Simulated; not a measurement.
# Magnetic state of GdB2Rh3 from several starts

Aim: find out whether GdB2Rh3 carries moments, and which collinear order costs least.

Method: PBEsol with U = 6 eV on Gd f; plane-wave spin-polarised DFT, collinear, default PAW files, self-consistent single point.

**1. Set-up**

Symmetry: P6/mmm, No. 191, hexagonal system. The conventional cell has a = 5.403 Å, b = 5.403 Å, c = 3.112 Å, α = 90.00°, β = 90.00°, γ = 120.00°. Nearest to Gd lie 2 Gd at 3.11 Å and 12 Rh at 3.12 Å and 6 B at 3.12 Å. Nearest to B lie 6 Rh at 2.20 Å and 5 B at 3.11 to 3.12 Å and 3 Gd at 3.12 Å. Nearest to Rh lie 4 B at 2.20 Å and 6 Rh at 2.70 to 3.11 Å and 4 Gd at 3.12 Å. Farther neighbours are not listed.

Coordinates:

```cif
data_structure
_symmetry_space_group_name_H-M 'P6/mmm'
_symmetry_Int_Tables_number 191
_cell_length_a 5.4030
_cell_length_b 5.4030
_cell_length_c 3.1120
_cell_angle_alpha 90.000
_cell_angle_beta 90.000
_cell_angle_gamma 120.000
_cell_volume 78.68
loop_
_atom_site_label
_atom_site_type_symbol
_atom_site_symmetry_multiplicity
_atom_site_Wyckoff_symbol
_atom_site_fract_x
_atom_site_fract_y
_atom_site_fract_z
_atom_site_occupancy
Gd1 Gd 1 a 0.00000 0.00000 0.00000 1
B1 B 2 c 0.33333 0.66667 0.00000 1
Rh1 Rh 3 g 0.50000 0.00000 0.50000 1
```

**2. Order 1, typed as ferro +**

The density is converged from the given moments; the state reached depends on that start.

All moments start parallel, the simplest order.

input.yaml reads:

```yaml
crystal:
  lattice:
    - [5.403, 0.0, 0.0]
    - [-2.7015, 4.6791352566, 0.0]
    - [0.0, 0.0, 3.112]
  atoms:
    - { symbol: Gd, position: [0.0, 0.0, 0.0], spin: 7.0 }
    - { symbol: B, position: [0.3333333333, 0.6666666667, 0.0] }
    - { symbol: B, position: [0.6666666667, 0.3333333333, 0.0] }
    - { symbol: Rh, position: [0.5, 0.0, 0.5] }
    - { symbol: Rh, position: [0.5, 0.5, 0.5] }
    - { symbol: Rh, position: [0.0, 0.5, 0.5] }
magnetization:
  spin_polarized: true
kpoints:
  mp_grid: { grid: [10, 10, 14] }
hamiltonian:
  xc: pbesol
  hubbard:
    sites: [{ species: Gd, l: f, u_eff: 6.0 }]
    projectors: ortho-atomic
scf:
  occupations: { method: fermi_dirac, width: 0.15 }
  lower_state_search: "off"
checkpoint:
  write: ground.run
  compress: false
  write_wavefunctions: false
  write_every: 100000
output:
  write_density: true
  write_potential: true
  elf: true
  volumetric_format: npy
```

Run with:

```
dft run input.yaml --threads 8 --pin off --max-ram 15360MiB --backend cpu --events-out ev --progress --plain --runs-dir out
```

Numbers of over 12 decimals in the logs are rounded to 6 here.

The log of the run:

```text
band count auto-derived: 51, from the close of a first SCF at 50 (N_el = 75.0; filled up to band 38; 50 by the electrons, moments and atoms)
Engine: dft, x86_64-unknown-linux-gnu
Pseudopotentials: kind: paw
Pseudopotential: Gd, paw, valence charge 18, recommended cutoff 420 eV (normal), Gd.paw
Pseudopotential: B, paw, valence charge 3, recommended cutoff 420 eV (normal), B.paw
Pseudopotential: Rh, paw, valence charge 17, recommended cutoff 420 eV (normal), Rh.paw
Functional definition: PBEsol
  exchange = pbesol_x
  correlation = pbesol_c
Crystal: 6 atoms, lattice volume = 78.676 Å³
Basis set: ecut = 420 eV, 1553 PW (Γ)
Bands: 50, of which v1, the nominal top of the filled ones, is band 38 counted from 1 (37 counted from 0)
Symmetry: 24 space group operations
Space group: P6/mmm (ITA 191), of the structure as read, at distance tolerance 4.3e-5 Å
Magnetic group: BNS 191.233 (UNI 1463), of the structure as read, at distance tolerance 4.3e-5 Å
k-points: 112 of 1400
Non-local potential: Gd, projectors of the file, l = 0: 3, l = 1: 2, l = 2: 2, l = 3: 3
Non-local potential: B, projectors of the file, l = 0: 2, l = 1: 2, l = 2: 1
Non-local potential: Rh, projectors of the file, l = 0: 3, l = 1: 2, l = 2: 2, l = 3: 1
PAW form: soft (Blöchl's): semilocal exchange-correlation on the pseudo side does not see the compensation charge
PAW frozen core: Gd, regenerated for the run's functional, and the local potential with it (the file was generated under x = pbe(κ = 0.804, μ = 0.219515), c = pbe(β = 0.066725))
PAW frozen core: B, regenerated for the run's functional, and the local potential with it (the file was generated under x = pbe(κ = 0.804, μ = 0.219515), c = pbe(β = 0.066725))
PAW frozen core: Rh, regenerated for the run's functional, and the local potential with it (the file was generated under x = pbe(κ = 0.804, μ = 0.219515), c = pbe(β = 0.066725))
PAW one-centre angular grid: Gd, 590 points (default); XC on 64 Gauss nodes
PAW one-centre angular grid: B, 110 points (default); XC on 64 Gauss nodes
PAW one-centre angular grid: Rh, 590 points (default); XC on 64 Gauss nodes
Initial density: superposition of atomic densities (chi_scale 0.1, normalization cell, long waves kept (reshape's long-wave potential 0.00 eV rms))
Starting moments: Σ|m| = 7 μB on 1 of 6 sites
Initial wavefunctions: pseudopotential atomic-orbital guess
Functional: x = pbesol(κ = 0.804, μ = 0.123457), c = pbesol(β = 0.046)
SCF iter   1: F=—  HF=-28563.238195 eV  |F-HF|=—  |Δ(HF+E_count)|=         —  Δρ=2.19e-1 (↑2.19e-1 ↓1.70e-1)  dr2=1.88e2  dr2_m=4.55e0  M=5.322 μB ∫|m|=5.832 μB  β_m=0.30  ethr=3.10e-3  ⟨swp⟩=5.8  Hψ=38271  notcnv=0
preconditioner: auto → Kerker (q_TF=auto, 2.707 Å⁻¹)  [metal: Δε(μ)=0.001 eV  Ē_g=9.151 eV  σ=0.150 eV  W_gap=0.00  n_scr=32 (ndim 8)  ℏωp=29.3 eV  f_vac=0.000  D(μ)=11.42/eV (n_scr^D=178)]
spin=Collinear: Kerker preconditioning applied to the charge; magnetization (m = ρ↑ − ρ↓) channel mixes plain (no charge-response kernel on spin).
SCF iter   2: F=—  HF=-28556.624314 eV  |F-HF|=—  |Δ(HF+E_count)|=    6.61e0  Δρ=1.96e-1 (↑7.97e-2 ↓1.96e-1)  dr2=1.02e1  dr2_m=1.30e1  M=7.111 μB ∫|m|=7.471 μB  β_m=1.00  ethr=3.10e-3  ⟨swp⟩=5.7  Hψ=30795  notcnv=0  defer=37
SCF iter   3: F=—  HF=-28549.925091 eV  |F-HF|=—  |Δ(HF+E_count)|=    6.70e0  Δρ=5.43e-2 (↑1.79e-2 ↓5.43e-2)  dr2=1.73e0  dr2_m=5.65e-1  M=7.221 μB ∫|m|=7.569 μB  β_m=1.00  ethr=3.10e-3  ⟨swp⟩=3.8  Hψ=27030  notcnv=0  defer=399
SCF iter   4: F=—  HF=-28551.118799 eV  |F-HF|=—  |Δ(HF+E_count)|=    1.19e0  Δρ=1.54e-2 (↑9.96e-3 ↓1.54e-2)  dr2=2.33e-1  dr2_m=2.33e-2  M=7.194 μB ∫|m|=7.489 μB  β_m=0.30  ethr=2.31e-3  ⟨swp⟩=3.5  Hψ=22468  notcnv=0  defer=366
Mixer restart at iter 4: flushing history
spin-set hold released at iteration 4 (site moments contracting): the magnetisation degrees of freedom join the quasi-Newton model from the next iteration; the mixer history was flushed
SCF iter   5: F=—  HF=-28552.531733 eV  |F-HF|=—  |Δ(HF+E_count)|=    1.41e0  Δρ=1.10e-2 (↑7.88e-3 ↓1.10e-2)  dr2=1.61e-1  dr2_m=6.50e-3  M=7.184 μB ∫|m|=7.469 μB  β_m=0.64  ethr=3.11e-4  ⟨swp⟩=2.6  Hψ=17383  notcnv=0  defer=185
SCF iter   6: F=—  HF=-28553.827533 eV  |F-HF|=—  |Δ(HF+E_count)|=    1.30e0  Δρ=2.18e-3 (↑2.18e-3 ↓1.92e-3)  dr2=1.25e-2  dr2_m=5.46e-4  M=7.169 μB ∫|m|=7.423 μB  β_m=0.81  ethr=2.15e-4  ⟨swp⟩=2.5  Hψ=20323  notcnv=0  defer=173
SCF iter   7: F=—  HF=-28553.822580 eV  |F-HF|=—  |Δ(HF+E_count)|=   4.95e-3  Δρ=1.13e-3 (↑1.13e-3 ↓8.84e-4)  dr2=4.43e-3  dr2_m=7.64e-5  M=7.170 μB ∫|m|=7.416 μB  β_m=0.81  ethr=1.67e-5  ⟨swp⟩=2.6  Hψ=19614  notcnv=0  defer=81
SCF iter   8: F=—  HF=-28553.821979 eV  |F-HF|=—  |Δ(HF+E_count)|=   6.01e-4  Δρ=6.19e-4 (↑5.66e-4 ↓6.19e-4)  dr2=1.25e-3  dr2_m=1.58e-5  M=7.176 μB ∫|m|=7.419 μB  β_m=0.78  ethr=5.91e-6  ⟨swp⟩=2.0  Hψ=18164  notcnv=0  defer=81
SCF iter   9: F=—  HF=-28553.821808 eV  |F-HF|=—  |Δ(HF+E_count)|=   1.71e-4  Δρ=2.18e-4 (↑1.99e-4 ↓2.18e-4)  dr2=1.34e-4  dr2_m=1.15e-6  M=7.176 μB ∫|m|=7.418 μB  β_m=0.89  ethr=1.67e-6  ⟨swp⟩=2.2  Hψ=14937  notcnv=0  defer=76
SCF iter  10: F=—  HF=-28553.821796 eV  |F-HF|=—  |Δ(HF+E_count)|=   1.23e-5  Δρ=1.03e-4 (↑8.78e-5 ↓1.03e-4)  dr2=3.75e-5  dr2_m=2.54e-7  M=7.176 μB ∫|m|=7.417 μB  β_m=0.79  ethr=1.79e-7  ⟨swp⟩=1.5  Hψ=12805  notcnv=0  defer=76
SCF iter  11: F=—  HF=-28553.821792 eV  |F-HF|=—  |Δ(HF+E_count)|=   4.20e-6  Δρ=2.04e-5 (↑1.87e-5 ↓2.04e-5)  dr2=1.38e-6  dr2_m=1.77e-8  M=7.176 μB ∫|m|=7.417 μB  β_m=0.81  ethr=5.00e-8  ⟨swp⟩=2.0  Hψ=16622  notcnv=0  defer=76
SCF iter  12: F=—  HF=-28553.821791 eV  |F-HF|=—  |Δ(HF+E_count)|=   3.52e-7  Δρ=7.52e-6 (↑6.51e-6 ↓7.52e-6)  dr2=1.61e-7  dr2_m=4.32e-9  M=7.175 μB ∫|m|=7.416 μB  β_m=0.91  ethr=1.84e-9  ⟨swp⟩=2.2  Hψ=16650  notcnv=0  defer=76
SCF iter  13: F=-28553.821791 eV  HF=-28553.821791 eV  |F-HF|=8.44e-9  |Δ(HF+E_count)|=   1.83e-8  Δρ=2.02e-6 (↑2.02e-6 ↓1.59e-6)  dr2=1.29e-8  dr2_m=4.23e-10  M=7.175 μB ∫|m|=7.416 μB  ethr=1.33e-10  ⟨swp⟩=6.0  Hψ=31330  notcnv=0
SCF 1, on 50 bands, converged in 13 iterations: F = -28553.821791 eV; the run's SCF on all bands comes behind
  greatest PAW one-centre occupation: 1.000 electrons in one spin orbital (limit 2), on the Rh atom at site 5 (counted from 0), in its partial waves of l = 0
The result of the SCF on 50 bands, without forces or a stress, told ahead of the SCF on all bands, whose result is the run's:
SCF converged after 13 iterations
Magnetization: 7.1753 μB (41.0877 up, 33.9123 down)
Absolute magnetization: 7.4149 μB (∫|ρ↑−ρ↓|, with the PAW one-centre terms)
Spin contamination: 0.1553 ħ² per cell (⟨S²⟩ above its minimum at these occupations)
Per-site moments (μB) at R_I (Å): [(7.134822, 1.2837), (-0.00719387, 0.908796), (-0.00719387, 0.908796), (-0.030816, 0.908796), (-0.030816, 0.908796), (-0.030816, 0.908796)]
Free energy (F): -28553.821791 eV
Harris-Foulkes:  -28553.821791 eV  (|F-HF|=8.44e-9)
Internal energy: -28553.640119 eV  (E = F + TS)
E sigma→0 (E₀):  -28553.730955 eV
Entropy (-TS):   -0.181672 eV (-30.279 meV/atom)
Fermi energy:    18.829376 eV
--- Per-component energies (eV) ---
  E_band       = -302.827387
  E_kinetic    = 2225.589535
  E_local      = -7209.376766  (includes V_loc(G=0)·N_el)
  E_nonlocal   = 1378.793400
  E_hartree    = 2708.021577
  E_xc         = -961.839554
  E_vxc        = -1168.357956  (∫ρ·V_xc dr)
  E_hubbard    = 0.135144  (on-site DFT+U / exact-exchange correction)
  E_vhub       = -20.824841  (the Hubbard potential's part of the band-sum identity)
  E_paw        = -17067.715466  (= ΣΔE_a)
  E_vpaw       = -924.688960  (= ΣTr[D̂ρ^β])
  E_aug_tail   = 0.002415  (compensation charges beyond the density's cutoff)
  E_ewald      = -9628.769596
  E_core_change = 1.519192  (= ΣΔE_core)
  E_smearing   = -0.181672  (= −TS)
  E_closure    = 0.000000  (closes the sum)
  Σ components = -28553.821791   (vs F -28553.821791, Δ=0.00e0)
--- Band table (eV; the first three rows and the last of 224) ---
  k-point 0 ↑: bands = [... 34 lower, 17.1151, 17.1151, 17.6442, 17.6442, 17.9391, 18.0706, 18.0706, 19.1160, ... 8 higher]
  k-point 1 ↑: bands = [... 34 lower, 17.1370, 17.1370, 17.5135, 17.5135, 17.8965, 18.3693, 18.3693, 19.2589, ... 8 higher]
  k-point 2 ↑: bands = [... 34 lower, 17.1994, 17.1994, 17.3319, 17.3319, 17.7798, 18.7718, 18.7718, 19.3712, ... 8 higher]
  k-point 111 ↓: bands = [... 34 lower, 18.3979, 19.0130, 21.0225, 21.9244, 22.1490, 22.1977, 22.3201, 22.4219, ... 8 higher]
Bands: 51, of which v1, the nominal top of the filled ones, is band 38 counted from 1 (37 counted from 0)
Initial density: handed on by an earlier stage of this run
Starting moments: Σ|m| = 7 μB on 1 of 6 sites; this step starts from the density that it was given
iter 1 solved again at ethr=1.05e-7 eV; its pass at ethr=3.10e-3 eV (dr2=7.87e-5 eV) is discarded
SCF iter   1: F=—  HF=-28553.821791 eV  |F-HF|=—  |Δ(HF+E_count)|=         —  Δρ=2.10e-6 (↑2.10e-6 ↓1.79e-6)  dr2=1.48e-8  dr2_m=4.22e-10  M=7.175 μB ∫|m|=7.416 μB  β_m=0.30  ethr=1.05e-7  ⟨swp⟩=3.5  Hψ=70581  notcnv=0
eigensolver tolerance schedule: the retry pair's looser diagonalisation over-reported the residual by 5303.78 of it (diagonalisation noise at 0.22 of the residual, at the tolerance the schedule requests for it); recorded, not acted on — ethr = c·dr2/N_el stays at c = 1.0e-1
preconditioner: auto → Kerker (q_TF=auto, 2.707 Å⁻¹)  [metal: Δε(μ)=0.017 eV  Ē_g=10.124 eV  σ=0.150 eV  W_gap=0.03  n_scr=32 (ndim 8)  ℏωp=29.3 eV  f_vac=0.000  D(μ)=2.46/eV (n_scr^D=14)]
spin=Collinear: Kerker preconditioning applied to the charge; magnetization (m = ρ↑ − ρ↓) channel mixes plain (no charge-response kernel on spin).
SCF iter   2: F=-28553.821791 eV  HF=-28553.821791 eV  |F-HF|=1.16e-9  |Δ(HF+E_count)|=   1.01e-7  Δρ=1.24e-6 (↑1.24e-6 ↓9.61e-7)  dr2=3.59e-9  dr2_m=2.42e-10  M=7.175 μB ∫|m|=7.416 μB  ethr=1.98e-11  ⟨swp⟩=6.3  Hψ=43553  notcnv=0
SCF 2 converged in 2 iterations: F = -28553.821791 eV  dr2 = 3.59e-9
  greatest PAW one-centre occupation: 1.000 electrons in one spin orbital (limit 2), on the Rh atom at site 4 (counted from 0), in its partial waves of l = 0
SCF converged after 15 iterations (13 of them on 50 bands)
Magnetization: 7.1753 μB (41.0877 up, 33.9123 down)
Absolute magnetization: 7.4149 μB (∫|ρ↑−ρ↓|, with the PAW one-centre terms)
Spin contamination: 0.1553 ħ² per cell (⟨S²⟩ above its minimum at these occupations)
Per-site moments (μB) at R_I (Å): [(7.134822, 1.2837), (-0.007194, 0.908796), (-0.007194, 0.908796), (-0.030816, 0.908796), (-0.030816, 0.908796), (-0.030816, 0.908796)]
Free energy (F): -28553.821791 eV
Harris-Foulkes:  -28553.821791 eV  (|F-HF|=1.16e-9)
Internal energy: -28553.640118 eV  (E = F + TS)
E sigma→0 (E₀):  -28553.730955 eV
Entropy (-TS):   -0.181673 eV (-30.279 meV/atom)
Fermi energy:    18.829387 eV
--- Per-component energies (eV) ---
  E_band       = -302.826481
  E_kinetic    = 2225.588961
  E_local      = -7209.371282  (includes V_loc(G=0)·N_el)
  E_nonlocal   = 1378.791500
  E_hartree    = 2708.017724
  E_xc         = -961.839634
  E_vxc        = -1168.358059  (∫ρ·V_xc dr)
  E_hubbard    = 0.135145  (on-site DFT+U / exact-exchange correction)
  E_vhub       = -20.824840  (the Hubbard potential's part of the band-sum identity)
  E_paw        = -17067.714543  (= ΣΔE_a)
  E_vpaw       = -924.688261  (= ΣTr[D̂ρ^β])
  E_aug_tail   = 0.002415  (compensation charges beyond the density's cutoff)
  E_ewald      = -9628.769596
  E_core_change = 1.519192  (= ΣΔE_core)
  E_smearing   = -0.181673  (= −TS)
  E_closure    = 0.000000  (closes the sum)
  Σ components = -28553.821791   (vs F -28553.821791, Δ=0.00e0)
--- Band table (eV; the first three rows and the last of 224) ---
  k-point 0 ↑: bands = [... 34 lower, 17.1151, 17.1151, 17.6443, 17.6443, 17.9392, 18.0706, 18.0706, 19.1160, ... 9 higher]
  k-point 1 ↑: bands = [... 34 lower, 17.1370, 17.1370, 17.5135, 17.5135, 17.8965, 18.3693, 18.3693, 19.2589, ... 9 higher]
  k-point 2 ↑: bands = [... 34 lower, 17.1995, 17.1995, 17.3319, 17.3319, 17.7798, 18.7718, 18.7718, 19.3713, ... 9 higher]
  k-point 111 ↓: bands = [... 34 lower, 18.3979, 19.0130, 21.0225, 21.9244, 22.1490, 22.1976, 22.3201, 22.4218, ... 9 higher]
Occupation matrices written to <dir>
```

The job ended after 21 s (8 threads of Intel Xeon at 2.70GHz, shared host; peak memory 1.1 GiB).

In the SCF lines HF is the Harris–Foulkes energy and dr2 the Hartree energy of the density residual, in eV; the loop may stop once dr2 is under the threshold and the program's other checks hold. Hψ counts applications of the Hamiltonian.

Site moment by atom:

```
atom  site moment (μB)
 Gd1              7.13
  B2             -0.01
  B3             -0.01
 Rh4             -0.03
 Rh5             -0.03
 Rh6             -0.03
```

The run ends ferromagnetic, with moments up to 7.13 μB.

Spin density in the ab plane at fractional z = 0.000, with atoms of Gd and B within 0.2 Å of it.

Values in e/Å³, 14 rows by 15 columns, each cell a mean:
```
 8  2  0  0  0  0  0  0  0  0  0  0  0  3 10
 1  0  0  0  0  0  0  0  0  0  0  0  0  1  3
 0  0  0  0  0  0  0  0  0  0  0  0  0  0  0
 0  0  0  0  0  0  0  0  0  0  0  0  0  0  0
 0  0  0  0  0  0  0  0  0  0  0  0  0  0  0
 0  0  0  0  0  0  0  0  0  0  0  0  0  0  0
 0  0  0  0  0  0  0  0  0  0  0  0  0  0  0
 0  0  0  0  0  0  0  0  0  0  0  0  0  0  0
 0  0  0  0  0  0  0  0  0  0  0  0  0  0  0
 0  0  0  0  0  0  0  0  0  0  0  0  0  0  0
 0  0  0  0  0  0  0  0  0  0  0  0  0  0  0
 0  1  0  0  0  0  0  0  0  0  0  0  0  0  0
 6  5  1  0  0  0  0  0  0  0  0  0  0  0  2
14  7  1  0  0  0  0  0  0  0  0  0  0  2  8
```
Columns run along a (5.4 Å), rows up along b (5.4 Å). Atoms in or near the plane, at fractional coordinates: Gd at (0.00, 0.00), B at (0.33, 0.67), B at (0.67, 0.33).

Valence density in the ab plane at fractional z = 0.000, with atoms of Gd and B within 0.2 Å of it. It is the smooth field of the valence electrons, not physical close to the nuclei.

Values in e/Å³, 14 rows by 15 columns, each cell a mean:
```
10  4  1  0  0  0  0  0  0  0  0  0  1  6 11
 3  1  0  0  0  0  0  0  0  0  0  0  1  4  5
 0  0  0  0  0  1  1  0  0  0  0  0  1  1  1
 0  0  0  0  1  1  1  0  0  0  0  0  0  0  0
 0  0  0  1  0  0  1  0  0  0  0  0  0  0  0
 0  0  0  1  1  1  1  0  0  0  0  0  0  0  0
 0  0  0  0  0  0  0  0  0  0  0  0  0  0  0
 0  0  0  0  0  0  0  0  0  0  1  1  1  0  0
 0  0  0  0  0  0  0  0  0  1  0  1  1  0  0
 0  0  0  0  0  0  0  0  1  0  0  1  0  0  0
 0  0  0  0  0  0  0  0  1  1  1  0  0  0  0
 2  3  2  1  0  0  0  0  0  0  0  0  0  0  1
 8  7  3  1  0  0  0  0  0  0  0  0  0  1  4
13  9  3  0  0  0  0  0  0  0  0  0  1  4 10
```
Columns run along a (5.4 Å), rows up along b (5.4 Å). Atoms in or near the plane, at fractional coordinates: Gd at (0.00, 0.00), B at (0.33, 0.67), B at (0.67, 0.33).

ELF in the ab plane at fractional z = 0.000, with atoms of Gd and B within 0.2 Å of it. It is the smooth field of the valence electrons, not physical close to the nuclei.

Ten even steps from '0' (0.02) to '9' (0.83), each cell a mean:
```
795113333211796
951135665202799
311466675301476
024641265310010
236500374221111
347523753334433
346667533566653
345554335755763
222222357302753
100012465004642
133101465456410
898401467764114
999501345431159
289302333210497
```
Columns run along a (5.4 Å), rows up along b (5.4 Å). Atoms in or near the plane, at fractional coordinates: Gd at (0.00, 0.00), B at (0.33, 0.67), B at (0.67, 0.33).

(Continued in part 2 of 2.)

[Logs and program files are shortened in this print: banners, set-up blocks, solver, clock and traceback lines can be left out without a mark of their own.]

[Logs are printed without paths, hosts, clocks, repeated set-up lines and the standing remarks that a program may print on its own settings, such as how far it seeks lower states.]

[Hosts, paths, dates, database ids (printed as entryN), source tags and the programs' standing remarks are cut or masked in the printed files.]

[Where a cell is said to come from a database of computed structures, the database is the Materials Project.]
